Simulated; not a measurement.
# Where As_F puts its levels in the gap of MgF2 (P4_2/mnm), part 2 of 2

Wanted: the transition levels of a substitutional impurity in MgF2 (P4_2/mnm), from a cell of 72 host atoms with 1 F taken out and 1 As put in.

Place-levels on PBEsol runs: charge-transition levels and formation energies with image-charge correction and potential alignment at the atomic sites; PAW set soft_1.

So far: The starting structure; The runs of each charge state; place-levels, PBEsol.

### 3. place-levels, PBEsol (continued)

Levels between the charges placed, in eV above the valence top:

|  | gap (eV) | (+1/0) | (0/−1) | (−1/−2) |
| --- | --- | --- | --- | --- |
| PBEsol | 6.89 | 3.44 | 5.11 | 5.63 |

Corrections by state:

| charge | moment (μB) | image terms and alignment (eV) | band filling (eV) | ε used | over the lowest of its charge, as the program ranks them, band filling apart (eV) |
| --- | --- | --- | --- | --- | --- |
| +1 | 3.0 | 0.655 | - | principal values (4.84, 5.73, 5.73) | 0.000 |
| 0 | 2.0 | 0.000 | - | - | 0.000 |
| −1 | 1.0 | 0.103 | - | principal values (4.84, 5.73, 5.73) | 0.000 |
| −2 | 0.0 | 0.770 | - | principal values (4.84, 5.73, 5.73) | 0.000 |
| +1 | 1.0 | 0.633 | - | principal values (4.84, 5.73, 5.73) | 0.050 |
| 0 | 0.0 | 0.000 | - | - | 0.369 |

The charged structures listed were also run neutral, and place-levels reads from each pair, by the potential or the spins, how wide the charge is by which they differ; that can be the carrier of either run.

| charge | rms radius (Å) | spread where it is widest against the cell (Å) | wide from (Å) | reading |
| --- | --- | --- | --- | --- |
| +1 | 1.9 | 1.18 | 1.61 | narrow |
| −1 | 1.9 | 1.10 | 1.61 | narrow |
| −2 | 2.2 | 1.42 | 1.59 | narrow |

The neutral runs of these pairs need not share the spin of the lowest neutral state, and very wide values only mean spread over the cell.

From the program's caveats on the states, each cut to its opening words:

- charge +1 (3 μB): its displacements don't fall off away from the defect: farther atoms stand 0.074 Å off the host's places
- charge +1 (3 μB), 0 (2 μB), +1 (1 μB): flagged: stability check not made
- charge 0 (2 μB): its displacements don't fall off away from the defect: farther atoms stand 0.068 Å off the host's places
- charge −1 (1 μB): its displacements don't fall off away from the defect: farther atoms stand 0.067 Å off the host's places
- charge −2: it parts from the run that its charge is read beside by 2 carriers, of which the mean alone is read, by its potential at epsilon [2.03, 2.03, 2.06], taken for [...]
- charge −2: the far atoms show a dipole or second moment of the defect's charge, for which the correction takes or leaves out 0.062 eV: further moments aren't read, and [...]
- charge −2: its displacements don't fall off away from the defect: farther atoms stand 0.096 Å off the host's places
- charge +1 (1 μB): its displacements don't fall off away from the defect: farther atoms stand 0.073 Å off the host's places
- charge 0: its displacements don't fall off away from the defect: farther atoms stand 0.081 Å off the host's places

Chemical potentials of the elements' reference phases, run alike. Formation energy by charge state (elemental references; gap 6.89 eV):

| charge | at valence top (eV) | at conduction bottom (eV) | correction included (eV) |
| --- | --- | --- | --- |
| +1 | 6.85 | 13.73 | 0.65 |
| 0 | 10.29 | 10.29 | 0.00 |
| −1 | 15.40 | 8.51 | 0.10 |
| −2 | 21.03 | 7.25 | 0.77 |

Fermi level (eV), lowest formation energy (eV) and a bar from the least value:
```
     0.00       6.85 
     0.63       7.47 #####
     1.25       8.10 ###########
     1.88       8.72 ################
     2.50       9.35 ######################
     3.13       9.97 ###########################
     3.76      10.29 ##############################
     4.38      10.29 ##############################
     5.01      10.29 ##############################
     5.64       9.75 #########################
     6.26       8.50 ##############
     6.89       7.25 ####
```

### 4. The same at the relaxations' own k-points

The relaxations' own energies give the levels at their sampling, for comparison.

Input file levels.relax_mesh.yaml:

```yaml
host:
  run: host.relax.run
  levels_from: { run: edges.relax.run }
states: [qm2.relax.run, qm1_M1.relax.run, q0.relax.run, q0_M2.relax.run, qp1_M1.relax.run, qp1_M3.relax.run]
chemical_potentials:
  F:
    energy: -797.650638
    dataset: "<sha256 of the dataset>"
  As:
    energy: -4813.029612
    dataset: "<sha256 of the dataset>"
```

Command:

```
$ dft place-levels levels.relax_mesh.yaml -- --threads 4 --pin off --max-ram 15073MiB
```

The log of the run:

```text
(+1/0) 3.443 eV above the valence edge, 3.444 eV under the conduction edge
(0/-1) 5.108 eV above the valence edge, 1.779 eV under the conduction edge
(-1/-2) 5.627 eV above the valence edge, 1.261 eV under the conduction edge
formation energy of charge +1: +6.846 eV with the Fermi level at the valence edge
formation energy of charge 0: +10.290 eV with the Fermi level at the valence edge
formation energy of charge -1: +15.398 eV with the Fermi level at the valence edge
formation energy of charge -2: +21.025 eV with the Fermi level at the valence edge
  edges by pbesol of host.levels_from (edges.relax.run), its mesh sampled to repeats of 27.57 Å (the valence edge +0.099 eV and the conduction edge -0.585 eV from those of the host's own run), gap 6.887 eV; the host is sampled to repeats of 13.06 Å
[... the lines on each state left out ...]
```

Wall time 0.25 s (4 threads of Arm Neoverse V1, shared host).

Levels between neighbouring charges, in eV above the valence top:

|  | gap (eV) | (+1/0) | (0/−1) | (−1/−2) |
| --- | --- | --- | --- | --- |
| one point at (¼, ¼, ¼) | 6.89 | 3.44 | 5.11 | 5.63 |
| a 2×2×2 shifted mesh | 6.89 | 3.44 | 5.11 | 5.63 |

Going from one point at (¼, ¼, ¼) to a 2×2×2 shifted mesh moves the levels that carry no band-filling term by up to 0.00 eV and formation energies against the elements by up to 0.00 eV.

### 5. Summary of results

```yaml
gap_of_the_host: 6.89 eV (PBEsol)
level_plus_1_over_0: 3.44 eV above the valence top
level_0_minus_1: 5.11 eV above the valence top
level_minus_1_minus_2: 5.63 eV above the valence top
lowest_of_the_charges_placed_just_above_the_valence_top_0p02_ev: +1
lowest_of_the_charges_placed_just_below_the_conduction_bottom_0p02_ev: −2
lowest_formation_energy_at_mid_gap_of_the_charges_run_elemental_references: 10.29 eV
```

**Reading.** Of the charges placed (−2, −1, 0 and +1), the lowest changes at 3.44 eV (+1/0), 5.11 eV (0/−1) and 5.63 eV (−1/−2) above the valence top, in a gap of 6.89 eV. Charges above +1 and below −2 were not placed, so these runs say nothing of levels that involve them. States placed: +1 at 3 μB and 1 μB; 0 at 2 μB and 0 μB; −1 at 1 μB; −2 at 0 μB. Other spin states or structures, where not listed, weren't placed. At charge −2 the atom put in ends up to 1.2 Å from its starting place, so the name tells the start alone and the levels can join different sites. As is taken at its element; compounds, which aren't counted here, bound the chemical potentials and would shift these formation energies. Going from one point at (¼, ¼, ¼) to a 2×2×2 shifted mesh moves the levels that carry no band-filling term by up to 0.00 eV and formation energies against the elements by up to 0.00 eV. What this leaves open: PBEsol makes the gap too small and tends to spread out bound carriers; where a gas molecule sets a chemical potential or the host's formation energy, its binding is uncorrected.

[Logs are printed without paths, hosts, clocks, repeated set-up lines and the standing remarks that a program may print on its own settings, such as how far it seeks lower states.]

[Hosts, paths, dates, database ids (printed as entryN), source tags and the programs' standing remarks are cut or masked in the printed files.]

[Where a table of states has a column of steps, it counts the stored structures, which are thinned; the runs took as many ionic steps or more.]

[A defect's name tells the site on which it was built; relaxed atoms can leave that site.]

[For some hosts the program warned that the k-mesh of the response run may be too coarse for force constants and the static dielectric constant; such warnings are not shown here.]
